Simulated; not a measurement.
Records of electronic-structure calculations.

### Hybrid functionals on glassy Ba4.1Hf30.6O65.3 (121 atoms)

The cell holds 121 atoms: 5 Ba, 37 Hf and 79 O. Cell: a = 11.844 Å, b = 11.844 Å, c = 11.844 Å, α = 90.0°, β = 90.0°, γ = 90.0°. 121 atoms (5 Ba, 37 Zr, 79 O) placed at random at 5.15 g/cm^3, melted at 4500 K for 20 ps at fixed volume with the Morse and Coulomb pair potential with partial charges (Pedone, Malavasi, Menziani, Cormack and Segre, J. Phys. Chem. B 110, 11780 (2006)). Quenched from 4500 K to 300 K at 20 K/ps and fixed volume, held 20 ps at zero pressure. Then Zr was replaced by Hf (the potential has no terms for the new elements, so the cell is a start for a DFT relaxation).

* method: Kohn-Sham DFT, PBE, PAW (set soft_2), plane waves (and 6 further levels or steps)
* program: unnamed code
* settings of one run: cutoff 420 eV, 1×1×1 k-mesh, fixed occupations, threads 6, repeats 1×1×1, PAW set soft 2
* notes: One k-point samples the zone, so gaps and level spacings can miss the band edges. Between filled and empty levels lie 3.23 eV (at Γ alone); a semilocal functional tends to put such gaps too low. In a disordered cell it changes from sample to sample, and tail or defect levels can set it. The pressure of -2.9 GPa is that of one thermal frame, in which the classical model’s bond lengths enter as well as the volume, without the kinetic term. The levels lack spin–orbit coupling, which is large for the heavy elements here.
* free energy per atom: -5425.3030 eV/atom
* pressure: -2.896 GPa
* r.m.s. force component: 0.6479 eV/Å
* spacing of highest filled and lowest empty level: 3.232 eV
* wall time of the 7 DFT runs: 6.2 min

In order of size, the gap is 3.08 eV (LDA), 3.15 eV (PBEsol), 3.23 eV (PBE), 3.65 eV (r2SCAN), 4.70 eV (HSE06), 5.03 eV (B3LYP) and 5.46 eV (PBE0). Among the changes of functional, dispersion, potentials or spin set against this reference, functional LDA moves the forces most, by 141 meV/Å r.m.s. (22 %).

Wall times in the study that this comes from, which may hold more runs than are used here (SCF and DOS, Ba5Hf37O79, 121 atoms, k-mesh 1×1×1), all on 1 × NVIDIA H100 80GB HBM3 with 6 threads of AMD EPYC 7R13 (Zen 3), shared host:

| level | cutoff | wall time |
| --- | --- | --- |
| PBE | 420 eV | 5.5 s |
| HSE06 | 420 eV | 2.1 min |
| r2SCAN | 500 eV | 6.5 s |
| LDA | 420 eV | 4.5 s |
| PBE0 | 420 eV | 1.9 min |
| PBEsol | 420 eV | 4.6 s |
| B3LYP | 420 eV | 1.9 min |

[Hosts, paths, dates, database ids (printed as entryN), source tags and the programs' standing remarks are cut or masked in the printed files.]
